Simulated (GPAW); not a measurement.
# Calculated records

```
Dielectric function and optical constants of AlP
1.0
     0.00000    2.72550    2.72550
     2.72550    0.00000    2.72550
     2.72550    2.72550    0.00000
P Al
1 1
Direct
  0.75000 0.75000 0.75000
  0.00000 0.00000 0.00000
# method: DFT, PBE, plane-wave PAW (GPAW data sets), scalar-relativistic, RPA, optical limit (and 2 further levels or steps)
# program: GPAW 26.7.0
# settings of one run: response mesh 11×11×11, line width 0.15 eV, local field cutoff 60 eV, cutoff 500 eV, RPA kernel
# cost: 3 runs, 25 s in all on 1 thread of Arm Neoverse V2, shared host (the runs of this entry)
# notes: The database entry behind the starting cell differs from later determinations by our own check (0.1 to 0.3 % short, probably kX units). Excitons and phonon-assisted transitions are missing; PBE gaps are as a rule too small, which pulls the onset down and ε∞ up. Distinct maxima of Im ε, read by a parabola through the highest points, lie at 4.52 eV (20) and 5.66 eV (14).
# electronic dielectric constant ε∞, mean over x, y and z (by symmetry where fewer were run) (RPA): 7.53
# main peak of Im epsilon, first axis: 4.52 eV
# centre of weight of the strongest loss peak in the window, first axis: 16.7 eV
```

[Machine, clock and banner lines and Python warnings are left out of the logs.]

[Logs are printed without paths, hosts, clocks, repeated set-up lines and the standing remarks that a program may print on its own settings, such as how far it seeks lower states.]

[Hosts, paths, dates, database ids (printed as entryN), source tags and the programs' standing remarks are cut or masked in the printed files.]
